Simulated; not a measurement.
## The antisite Ba_Sn in BaSnF6 (R-3) at charge −1

Wanted: the geometry of Ba_Sn at charge −1 in BaSnF6 (R-3), and the states that it brings. We take a cell of 64 host atoms with 1 Sn taken out and 1 Ba put in.

Main program and level: unnamed code; plane-wave PAW DFT, PBEsol; relaxation and single points of a defect supercell at fixed charge in a uniform background.

### 1. Starting point

The cell holds 64 atoms: 9 Ba, 7 Sn and 48 F. Its edges and angles: a = 9.874 Å, b = 9.874 Å, c = 9.874 Å, α = 97.5°, β = 97.5°, γ = 97.5°. It derives from BaSnF6 (space group R-3). Nearest the centre at fractional (0.750, 0.750, 0.750): Ba58 at 0.00 Å, F64 at 1.98 Å, F59 at 1.98 Å, F63 at 1.98 Å, F62 at 1.98 Å, F60 at 1.98 Å, F61 at 1.98 Å, F29 at 3.65 Å. The cell carries charge −1.

Screening for the image-charge correction: ε∞ = (2.44, 2.44, 2.55), ε0 = (10.54, 10.54, 10.08), computed on the host (DFPT, PBEsol).

The cell's shortest repeat is 9.9 Å.

Spin is on, and the cell's moment is fixed at 1 μB.

### 2. Relaxation, PBEsol

Each atom starts 0.08 Å or so off its site in a random direction: a symmetric start keeps its symmetry, and would miss off-centre moves and Jahn–Teller distortions. Forces are taken at the zone centre alone. The cell holds 1 electron more than the neutral one, with a uniform background that keeps it neutral on the whole. The electron count is odd, so at least one spin is unpaired; this run locks the moment at 1 μB.

qm1_M1.relax/input.yaml reads:

```yaml
crystal:
  lattice:
    - [7.42103056, 4.28453396, 4.90544125]
    - [-7.42103056, 4.28453396, 4.90544125]
    - [0.0, -8.56906801, 4.90544116]
  atoms:
    - { symbol: Ba, position: [0.0, 0.0, 0.0] }
    - { symbol: Sn, position: [0.25, 0.25, 0.25] }
    - { symbol: F, position: [0.1293101, 0.08510927, 0.28427489] }
    - { symbol: F, position: [0.28427489, 0.1293101, 0.08510927] }
    - { symbol: F, position: [0.41489073, 0.21572511, 0.3706899] }
    - { symbol: F, position: [0.21572511, 0.3706899, 0.41489073] }
    - { symbol: F, position: [0.3706899, 0.41489073, 0.21572511] }
    - { symbol: F, position: [0.08510927, 0.28427489, 0.1293101] }
    - { symbol: Ba, position: [0.0, 0.0, 0.5] }
    - { symbol: Sn, position: [0.25, 0.25, 0.75] }
    - { symbol: F, position: [0.1293101, 0.08510927, 0.78427489] }
    - { symbol: F, position: [0.28427489, 0.1293101, 0.58510927] }
    - { symbol: F, position: [0.41489073, 0.21572511, 0.8706899] }
    - { symbol: F, position: [0.21572511, 0.3706899, 0.91489073] }
    - { symbol: F, position: [0.3706899, 0.41489073, 0.71572511] }
    - { symbol: F, position: [0.08510927, 0.28427489, 0.6293101] }
    - { symbol: Ba, position: [0.0, 0.5, 0.0] }
    - { symbol: Sn, position: [0.25, 0.75, 0.25] }
    - { symbol: F, position: [0.1293101, 0.58510927, 0.28427489] }
    - { symbol: F, position: [0.28427489, 0.6293101, 0.08510927] }
    - { symbol: F, position: [0.41489073, 0.71572511, 0.3706899] }
    - { symbol: F, position: [0.21572511, 0.8706899, 0.41489073] }
    - { symbol: F, position: [0.3706899, 0.91489073, 0.21572511] }
    - { symbol: F, position: [0.08510927, 0.78427489, 0.1293101] }
    - { symbol: Ba, position: [0.0, 0.5, 0.5] }
    - { symbol: Sn, position: [0.25, 0.75, 0.75] }
    - { symbol: F, position: [0.1293101, 0.58510927, 0.78427489] }
    - { symbol: F, position: [0.28427489, 0.6293101, 0.58510927] }
    - { symbol: F, position: [0.41489073, 0.71572511, 0.8706899] }
    - { symbol: F, position: [0.21572511, 0.8706899, 0.91489073] }
    - { symbol: F, position: [0.3706899, 0.91489073, 0.71572511] }
    - { symbol: F, position: [0.08510927, 0.78427489, 0.6293101] }
    - { symbol: Ba, position: [0.5, 0.0, 0.0] }
    - { symbol: Sn, position: [0.75, 0.25, 0.25] }
    - { symbol: F, position: [0.6293101, 0.08510927, 0.28427489] }
    - { symbol: F, position: [0.78427489, 0.1293101, 0.08510927] }
    - { symbol: F, position: [0.91489073, 0.21572511, 0.3706899] }
    - { symbol: F, position: [0.71572511, 0.3706899, 0.41489073] }
    - { symbol: F, position: [0.8706899, 0.41489073, 0.21572511] }
    - { symbol: F, position: [0.58510927, 0.28427489, 0.1293101] }
    - { symbol: Ba, position: [0.5, 0.0, 0.5] }
    - { symbol: Sn, position: [0.75, 0.25, 0.75] }
    - { symbol: F, position: [0.6293101, 0.08510927, 0.78427489] }
    - { symbol: F, position: [0.78427489, 0.1293101, 0.58510927] }
    - { symbol: F, position: [0.91489073, 0.21572511, 0.8706899] }
    - { symbol: F, position: [0.71572511, 0.3706899, 0.91489073] }
    - { symbol: F, position: [0.8706899, 0.41489073, 0.71572511] }
    - { symbol: F, position: [0.58510927, 0.28427489, 0.6293101] }
    - { symbol: Ba, position: [0.5, 0.5, 0.0] }
    - { symbol: Sn, position: [0.75, 0.75, 0.25] }
    - { symbol: F, position: [0.6293101, 0.58510927, 0.28427489] }
    - { symbol: F, position: [0.78427489, 0.6293101, 0.08510927] }
    - { symbol: F, position: [0.91489073, 0.71572511, 0.3706899] }
    - { symbol: F, position: [0.71572511, 0.8706899, 0.41489073] }
    - { symbol: F, position: [0.8706899, 0.91489073, 0.21572511] }
    - { symbol: F, position: [0.58510927, 0.78427489, 0.1293101] }
    - { symbol: Ba, position: [0.5, 0.5, 0.5] }
    - { symbol: Ba, position: [0.75, 0.75, 0.75] }
    - { symbol: F, position: [0.6293101, 0.58510927, 0.78427489] }
    - { symbol: F, position: [0.78427489, 0.6293101, 0.58510927] }
    - { symbol: F, position: [0.91489073, 0.71572511, 0.8706899] }
    - { symbol: F, position: [0.71572511, 0.8706899, 0.91489073] }
    - { symbol: F, position: [0.8706899, 0.91489073, 0.71572511] }
    - { symbol: F, position: [0.58510927, 0.78427489, 0.6293101] }
  host:
    repeats: [2, 2, 2]
    atoms:
      - { symbol: Ba, position: [0.0, 0.0, 0.0] }
      - { symbol: Sn, position: [0.5, 0.5, 0.5] }
      # ... 6 more atoms of the perfect host
total_charge: -1
basis:
  ecutwfc: 420
  xc_grid: 2
hamiltonian:
  xc: pbesol
kpoints:
  mp_grid: { grid: [1, 1, 1] }
magnetization:
  spin_polarized: true
  initial_magnetization: 1
  spin_locking: { lock_magnetization: hard }
scf:
  occupations: { method: fixed }
  max_iter: 100
output:
  forces: true
  charged_corrections:
    epsilon: [2.44, 2.44, 2.55]
    static_epsilon: [10.54, 10.54, 10.08]
    defect_position: [0.75, 0.75, 0.75]
relax:
  f_tol: 0.02
  max_steps: 80
  random_displacement: { amplitude: 0.08, seed: 2471 }
checkpoint:
  write: "../qm1_M1.relax.run"
  compress: false
  write_wavefunctions: true
  write_every: 100000
```

On the command line:

```console
> dft run input.yaml --threads 4 --pin off --max-ram 6594MiB --backend cpu --events-out ev --progress --plain --runs-dir out
```

Numbers of over 12 decimals in the logs are rounded to 6 here.

The program printed:

```text
[... repeated set-up lines and file paths are left out, and long positions are rounded to six places ...]
Engine: dft, aarch64-unknown-linux-gnu
Pseudopotentials: kind: paw
Pseudopotential: Ba, paw, valence charge 10, recommended cutoff 420 eV (normal), Ba.paw
Pseudopotential: Sn, paw, valence charge 14, recommended cutoff 420 eV (normal), Sn.paw
Pseudopotential: F, paw, valence charge 7, recommended cutoff 420 eV (normal), F.paw
Functional definition: PBEsol
  exchange = pbesol_x
  correlation = pbesol_c
Crystal: 64 atoms, lattice volume = 935.830 Å³
Basis set: ecut = 420 eV, 18341 PW (Γ), exchange–correlation on 144×144×144 points (8 copies of the dense FFT grid, shifted against one another)
Bands: 327, of which v1, the nominal top of the filled ones, is band 263 counted from 1 (262 counted from 0)
Symmetry: 1 space group operations
k-points: 1
Non-local potential: Ba, projectors of the file, l = 0: 3, l = 1: 2, l = 2: 2, l = 3: 2
Non-local potential: Sn, projectors of the file, l = 0: 2, l = 1: 2, l = 2: 2, l = 3: 2
Non-local potential: F, projectors of the file, l = 0: 2, l = 1: 2, l = 2: 1
PAW form: soft (Blöchl's): semilocal exchange-correlation on the pseudo side does not see the compensation charge
PAW frozen core: Ba, regenerated for the run's functional, and the local potential with it (the file was generated under x = pbe(κ = 0.804, μ = 0.219515), c = pbe(β = 0.066725))
PAW frozen core: Sn, regenerated for the run's functional, and the local potential with it (the file was generated under x = pbe(κ = 0.804, μ = 0.219515), c = pbe(β = 0.066725))
PAW frozen core: F, regenerated for the run's functional, and the local potential with it (the file was generated under x = pbe(κ = 0.804, μ = 0.219515), c = pbe(β = 0.066725))
PAW one-centre angular grid: Ba, 194 points (default); XC on 64 Gauss nodes
PAW one-centre angular grid: Sn, 590 points (default); XC on 64 Gauss nodes
PAW one-centre angular grid: F, 110 points (default); XC on 64 Gauss nodes
Initial density: superposition of atomic densities (chi_scale 0.1, normalization cell, long waves kept (reshape's long-wave potential 0.10 eV rms))
Starting moments: Σ|m| = 1 μB on 64 of 64 sites
Initial wavefunctions: pseudopotential atomic-orbital guess
Functional: x = pbesol(κ = 0.804, μ = 0.123457), c = pbesol(β = 0.046)
SCF iter   1: F=—  HF=-132920.895665 eV  |F-HF|=—  |Δ(HF+E_count)|=         —  Δρ=6.10e-2 (↑5.68e-2 ↓6.10e-2)  dr2=1.40e2  dr2_m=7.97e-1  M=1.000 μB ∫|m|=1.094 μB  β_m=0.30  ethr=3.10e-3  ⟨swp⟩=6.0  Hψ=2210  notcnv=0  defer=124
preconditioner: auto → Resta (q_TF=auto, 2.478 Å⁻¹)  ε∞=3.7  [insulator: Δε(μ)=0.272 eV  Ē_g=16.511 eV  n_scr=224 (ndim 8)  ℏωp=27.3 eV  f_vac=0.000  ε∞_Penn≈3.7]
spin=Collinear: Resta preconditioning applied to the charge; magnetization (m = ρ↑ − ρ↓) channel mixes plain (no charge-response kernel on spin).
SCF iter   2: F=—  HF=-132892.555771 eV  |F-HF|=—  |Δ(HF+E_count)|=    2.83e1  Δρ=2.76e-2 (↑2.58e-2 ↓2.76e-2)  dr2=3.52e1  dr2_m=3.56e-1  M=1.000 μB ∫|m|=1.112 μB  β_m=0.40  ethr=3.10e-3  ⟨swp⟩=3.5  Hψ=1219  notcnv=0  defer=125
SCF iter   3: F=—  HF=-132882.524861 eV  |F-HF|=—  |Δ(HF+E_count)|=    1.00e1  Δρ=1.30e-2 (↑1.30e-2 ↓1.24e-2)  dr2=1.03e1  dr2_m=6.80e-2  M=1.000 μB ∫|m|=1.089 μB  β_m=0.50  ethr=3.10e-3  ⟨swp⟩=3.5  Hψ=1144  notcnv=0  defer=124
SCF iter   4: F=—  HF=-132878.708955 eV  |F-HF|=—  |Δ(HF+E_count)|=    3.82e0  Δρ=5.17e-3 (↑4.73e-3 ↓5.17e-3)  dr2=1.86e0  dr2_m=8.96e-3  M=1.000 μB ∫|m|=1.081 μB  β_m=0.53  ethr=1.97e-3  ⟨swp⟩=3.0  Hψ=1060  notcnv=0  defer=125
SCF iter   5: F=—  HF=-132878.062097 eV  |F-HF|=—  |Δ(HF+E_count)|=   6.47e-1  Δρ=3.24e-3 (↑2.45e-3 ↓3.24e-3)  dr2=2.85e-1  dr2_m=9.00e-3  M=1.000 μB ∫|m|=1.091 μB  β_m=0.68  ethr=3.53e-4  ⟨swp⟩=3.0  Hψ=1053  notcnv=0  defer=125
SCF iter   6: F=—  HF=-132878.084661 eV  |F-HF|=—  |Δ(HF+E_count)|=   2.26e-2  Δρ=4.20e-3 (↑1.95e-3 ↓4.20e-3)  dr2=2.40e-1  dr2_m=1.68e-2  M=1.000 μB ∫|m|=1.083 μB  β_m=0.57  ethr=5.43e-5  ⟨swp⟩=3.0  Hψ=1217  notcnv=0  defer=125
SCF iter   7: F=—  HF=-132878.050687 eV  |F-HF|=—  |Δ(HF+E_count)|=   3.40e-2  Δρ=5.39e-4 (↑4.04e-4 ↓5.39e-4)  dr2=7.64e-3  dr2_m=2.01e-4  M=1.000 μB ∫|m|=1.084 μB  β_m=0.64  ethr=4.58e-5  ⟨swp⟩=2.5  Hψ=1011  notcnv=0  defer=125
SCF iter   8: F=—  HF=-132878.054326 eV  |F-HF|=—  |Δ(HF+E_count)|=   3.64e-3  Δρ=3.06e-4 (↑2.33e-4 ↓3.06e-4)  dr2=1.97e-3  dr2_m=5.79e-5  M=1.000 μB ∫|m|=1.082 μB  β_m=0.64  ethr=1.46e-6  ⟨swp⟩=2.0  Hψ=1130  notcnv=0  defer=125
SCF iter   9: F=—  HF=-132878.054834 eV  |F-HF|=—  |Δ(HF+E_count)|=   5.08e-4  Δρ=1.12e-4 (↑8.61e-5 ↓1.12e-4)  dr2=2.60e-4  dr2_m=6.18e-6  M=1.000 μB ∫|m|=1.081 μB  β_m=0.67  ethr=3.75e-7  ⟨swp⟩=2.0  Hψ=1027  notcnv=0  defer=125
SCF iter  10: F=—  HF=-132878.054940 eV  |F-HF|=—  |Δ(HF+E_count)|=   1.06e-4  Δρ=4.95e-5 (↑4.27e-5 ↓4.95e-5)  dr2=5.56e-5  dr2_m=7.34e-7  M=1.000 μB ∫|m|=1.081 μB  β_m=0.64  ethr=4.95e-8  ⟨swp⟩=2.0  Hψ=1048  notcnv=0  defer=125
SCF iter  11: F=—  HF=-132878.054947 eV  |F-HF|=—  |Δ(HF+E_count)|=   6.64e-6  Δρ=1.68e-5 (↑1.48e-5 ↓1.68e-5)  dr2=8.37e-6  dr2_m=1.10e-7  M=1.000 μB ∫|m|=1.081 μB  β_m=0.73  ethr=1.90e-9  ⟨swp⟩=3.5  Hψ=2218  notcnv=0
SCF iter  12: F=-132878.054951 eV  HF=-132878.054951 eV  |F-HF|=4.95e-8  |Δ(HF+E_count)|=   4.26e-6  Δρ=6.02e-6 (↑5.72e-6 ↓6.02e-6)  dr2=1.08e-6  dr2_m=5.48e-9  M=1.000 μB ∫|m|=1.081 μB  ethr=1.59e-9  ⟨swp⟩=3.5  Hψ=1698  notcnv=0
SCF 1 converged in 12 iterations: F = -132878.054951 eV  dr2 = 1.08e-6
  greatest PAW one-centre occupation: 0.998 electrons in one spin orbital (limit 2), on the Sn atom at site 25 (counted from 0), in its partial waves of l = 2
relax step   1: F+E_penalty+E_count = -132878.05495117 eV  Δ(F+E_penalty+E_count) = +0.000e0 eV  max|allowed force component| = 7.787e0 eV/Å  Δτ_max = 0.0000 Å  (12 SCF iters, dr2 threshold 1.00e-5 eV, accepted)
[... the SCF cycles and remarks between the steps are left out from here to the last step ...]
relax step   2: F+E_penalty+E_count = -132885.56675875 eV  Δ(F+E_penalty+E_count) = -7.512e0 eV  max|allowed force component| = 3.288e0 eV/Å  Δτ_max = 0.1992 Å  (8 SCF iters, dr2 threshold 1.00e-4 eV, accepted)
relax step   3: F+E_penalty+E_count = -132888.23295877 eV  Δ(F+E_penalty+E_count) = -2.666e0 eV  max|allowed force component| = 1.004e0 eV/Å  Δτ_max = 0.1922 Å  (10 SCF iters, dr2 threshold 1.00e-4 eV, accepted)
relax step   4: F+E_penalty+E_count = -132888.75758625 eV  Δ(F+E_penalty+E_count) = -5.246e-1 eV  max|allowed force component| = 2.275e-1 eV/Å  Δτ_max = 0.2000 Å  (10 SCF iters, dr2 threshold 9.42e-5 eV, accepted)
relax step   5: F+E_penalty+E_count = -132888.80062255 eV  Δ(F+E_penalty+E_count) = -4.304e-2 eV  max|allowed force component| = 1.595e-2 eV/Å  Δτ_max = 0.0565 Å  (10 SCF iters, dr2 threshold 3.24e-6 eV, accepted)
iter 1 solved again at ethr=5.63e-11 eV; its pass at ethr=3.10e-3 eV (dr2=2.95e-7 eV) is discarded
SCF iter   1: F=—  HF=-132888.800622 eV  |F-HF|=—  |Δ(HF+E_count)|=         —  Δρ=4.21e-6 (↑3.48e-6 ↓4.21e-6)  dr2=2.95e-7  dr2_m=1.63e-8  M=1.000 μB ∫|m|=1.090 μB  β_m=0.30  ethr=5.63e-11  ⟨swp⟩=1.0  Hψ=1606  notcnv=0  defer=114
SCF iter   2: F=—  HF=-132888.800622 eV  |F-HF|=—  |Δ(HF+E_count)|=   8.11e-8  Δρ=2.78e-6 (↑2.47e-6 ↓2.78e-6)  dr2=1.57e-7  dr2_m=7.02e-9  M=1.000 μB ∫|m|=1.090 μB  β_m=0.51  ethr=5.62e-11  ⟨swp⟩=2.0  Hψ=574  notcnv=0  defer=114
SCF iter   3: F=—  HF=-132888.800623 eV  |F-HF|=—  |Δ(HF+E_count)|=   1.13e-7  Δρ=4.61e-6 (↑1.42e-6 ↓4.61e-6)  dr2=2.48e-7  dr2_m=3.56e-8  M=1.000 μB ∫|m|=1.090 μB  β_m=0.50  ethr=1.90e-11  ⟨swp⟩=3.0  Hψ=1609  notcnv=0
SCF iter   4: F=—  HF=-132888.800623 eV  |F-HF|=—  |Δ(HF+E_count)|=   5.54e-8  Δρ=5.27e-6 (↑8.90e-7 ↓5.27e-6)  dr2=2.94e-7  dr2_m=4.84e-8  M=1.000 μB ∫|m|=1.090 μB  β_m=0.37  ethr=3.00e-11  ⟨swp⟩=2.0  Hψ=963  notcnv=0  defer=114
iter 5 did not close the SCF: its close was put off for a magnetic moment that had not settled (scf_convergence_deferred on its scf_iter line)
SCF iter   5: F=-132888.800623 eV  HF=-132888.800623 eV  |F-HF|=6.72e-9  |Δ(HF+E_count)|=   1.09e-8  Δρ=1.11e-6 (↑3.37e-7 ↓1.11e-6)  dr2=1.52e-8  dr2_m=2.05e-9  M=1.000 μB ∫|m|=1.090 μB  β_m=0.45  ethr=1.90e-11  ⟨swp⟩=1.5  Hψ=1559  notcnv=0
SCF iter   6: F=-132888.800623 eV  HF=-132888.800623 eV  |F-HF|=3.20e-10  |Δ(HF+E_count)|=   2.36e-9  Δρ=3.82e-7 (↑2.08e-7 ↓3.82e-7)  dr2=1.94e-9  dr2_m=1.88e-10  M=1.000 μB ∫|m|=1.090 μB  ethr=2.89e-12  ⟨swp⟩=1.0  Hψ=1617  notcnv=0
SCF 6 converged in 6 iterations: F = -132888.800623 eV  dr2 = 1.94e-9
relax step   6: F+E_penalty+E_count = -132888.80062264 eV  Δ(F+E_penalty+E_count) = -9.136e-8 eV  max|allowed force component| = 1.594e-2 eV/Å  Δτ_max = 0.0000 Å  (6 SCF iters, accepted)
NSCF: frozen V_eff on 1 k-points
the band table was solved once a step of the walk had ended and its energy, with any forces and stress, was formed, with the checks that follow a solve (2916 applications of the Hamiltonian). They found nothing against the state; [...]
SCF converged after 6 iterations
Stability checked in part: among states of this total moment the steps that led to this state did not find it unstable. No probe was made; neither looks for a lower state of another moment (fixed_total_moment; see scf.lower_state_search)
Magnetization: 1.0000 μB (263.0000 up, 262.0000 down)
Absolute magnetization: 1.0882 μB (∫|ρ↑−ρ↓|, with the PAW one-centre terms)
Spin contamination: 0.0011 ħ² per cell (⟨S²⟩ above its minimum at these occupations)
Per-site moments (μB) at R_I (Å): [(-0.000772048, 1.102836), (1.67538846518621e-5, 0.815802), (6.399420085670366e-5, 0.815802), [... 61 left out ...]
Free energy (F): -132888.800623 eV
Harris-Foulkes:  -132888.800623 eV  (|F-HF|=3.20e-10)
Internal energy: -132888.800623 eV  (E = F + TS)
E sigma→0 (E₀):  -132888.800623 eV
Fermi energy:    4.162097 (↑ 4.074850, ↓ 4.162097) eV
--- Per-component energies (eV) ---
  E_band       = -2631.830645
  E_kinetic    = 12750.935375
  E_local      = -39236.508398  (includes V_loc(G=0)·N_el)
  E_nonlocal   = 3878.775133
  E_hartree    = 16422.364584
  E_xc         = -7916.174403
  E_vxc        = -6754.144902  (∫ρ·V_xc dr)
  E_paw        = -84106.361896  (= ΣΔE_a)
  E_vpaw       = -6115.714090  (= ΣTr[D̂ρ^β])
  E_aug_tail   = 0.097251  (compensation charges beyond the density's cutoff)
  E_ewald      = -34687.322292
  E_core_change = 5.394023  (= ΣΔE_core)
  E_smearing   = -0.000000  (= −TS)
  E_closure    = -0.000000  (closes the sum)
  E_deformation_potential = -14.672977  (in the stress; not in F)
  Σ components = -132888.800623   (vs F -132888.800623, Δ=0.00e0)
--- Forces (eV/Å), atoms counted from 1 ---
  atom   1  Ba    -0.00221884    -0.00412688    -0.00667795
  atom   2  Sn    -0.00494639     0.00451506     0.00129704
  [... 40 atoms left out ...]
  atom  43  F     -0.00404470    -0.00116193    -0.00272273
  [... 3 atoms left out ...]
  atom  47  F      0.00362192     0.00011558     0.00127219
  [... 6 atoms left out ...]
  atom  54  F     -0.00407155     0.00168793     0.00174540
  [... 3 atoms left out ...]
  atom  58  Ba    -0.00431383     0.00936207     0.00409266
  atom  59  F      0.00025744    -0.00711992    -0.01421083
  atom  60  F      0.00826693    -0.00304870    -0.00890967
  atom  61  F      0.00678832    -0.00582421     0.01099996
  atom  62  F     -0.00866254    -0.00156317     0.01258884
  atom  63  F      0.00200121     0.00297020     0.01396346
  atom  64  F     -0.00156549     0.00418064    -0.01594362
  max |Σ_I F_I| component: 1.61e-5 eV/Å
--- Charged-cell corrections in eV (Makov–Payne, q = -1.000 e, ε = [10.540, 10.540, 10.080]) ---
  F (periodic)     = -132888.800623  (uncorrected; the corrections below are reported, never added to it)
  E_corr1          = +0.201651  (monopole, q²α_M/2ε̄L, of the cell on which ε is isotropic)
  F Makov-Payne    = -132888.598972  (F + E_corr1; no measured alignment; for a localised charge, not one spread in a band: unchecked)
  no potential alignment in this run, which stands beside a crystal: run the host's input off dft write-host-input, and read the two finished runs by dft place-levels (neither reads a slab, a wire or a sheet, whose cell leaves a vacuum)
--- Band table (eV) ---
  k-point 0 ↑: bands = ["-19.6248", "-19.5888", "-19.5881", "-19.5595", [... 319 left out ...] "14.8567", "14.9964", "15.1963", "15.1974"]
  k-point 0 ↓: bands = ["-19.6231", "-19.5880", "-19.5872", "-19.5587", [... 319 left out ...] "14.8622", "15.0049", "15.1974", "15.1985"]
--- Relaxed structure (6 steps of the walk, 6 accepted, 0 SCFs on fresh bases) ---
  F+E_penalty+E_count = -132888.80062264 eV   max|allowed force component| = 1.594e-2 eV/Å
  atoms:
    - { symbol: Ba, position: [0.001884, 0.001582, -3.2272077177411887e-6] }
    - { symbol: Sn, position: [0.250539, 0.249796, 0.249436] }
    [... 40 atoms left out ...]
    - { symbol: F, position: [0.637736, 0.079747, 0.784770] }
    [... 3 atoms left out ...]
    - { symbol: F, position: [0.863007, 0.421447, 0.714026] }
    [... 6 atoms left out ...]
    - { symbol: F, position: [0.715253, 0.862781, 0.419392] }
    [... 3 atoms left out ...]
    - { symbol: Ba, position: [0.751035, 0.748323, 0.750280] }
    - { symbol: F, position: [0.601164, 0.541349, 0.766609] }
    - { symbol: F, position: [0.768303, 0.601805, 0.540927] }
    - { symbol: F, position: [0.959421, 0.732440, 0.898206] }
    - { symbol: F, position: [0.733178, 0.898676, 0.956872] }
    - { symbol: F, position: [0.898414, 0.956830, 0.730918] }
    - { symbol: F, position: [0.543728, 0.768150, 0.601419] }
```

It took 1.9 min on 4 threads of Arm Neoverse V2, shared host; peak memory 2 GiB; 7.4 min of CPU time.

Step by step:

```
step  energy less that of the first step (eV)  largest force component (eV/Å)
   1                                   0.0000                          7.7871
   2                                  -7.5118                          3.2878
   3                                 -10.1780                          1.0045
   4                                 -10.7026                          0.2275
   5                                 -10.7457                          0.0160
   6                                 -10.7457                          0.0159
```

The atoms that moved most (Å, from the sites as typed, ahead of the random displacement, the mean shift of all atoms taken out):

```
atom      dx      dy      dz  length
 F59   0.112  -0.166  -0.438   0.482
 F61   0.202   0.017   0.437   0.482
 F60   0.081   0.183  -0.429   0.473
 F62  -0.082  -0.175   0.430   0.472
 F63  -0.110   0.159   0.418   0.460
 F64  -0.192  -0.017  -0.417   0.460
 F15  -0.134   0.046  -0.155   0.210
 F36  -0.027   0.138   0.153   0.208
```

The largest force component ends at 0.0159 eV/Å, within the tolerance of 0.02 eV/Å. The energy fell by 10.75 eV, counted from the randomly displaced start.

Neighbours of Ba58 at the end:

```
atom  distance (Å)
 F61         2.399
 F59         2.399
 F62         2.402
 F60         2.403
 F64         2.405
 F63         2.406
 F52         3.535
 F47         3.535
 F29         3.559
 F32         3.561
 F43         3.583
 F54         3.583
```

[end of part 1 of 2]

[Logs are printed without paths, hosts, clocks, repeated set-up lines and the standing remarks that a program may print on its own settings, such as how far it seeks lower states.]

[Hosts, paths, dates, database ids (printed as entryN), source tags and the programs' standing remarks are cut or masked in the printed files.]

[A defect's name tells the site on which it was built; relaxed atoms can leave that site.]

[For some hosts the program warned that the k-mesh of the response run may be too coarse for force constants and the static dielectric constant; such warnings are not shown here.]
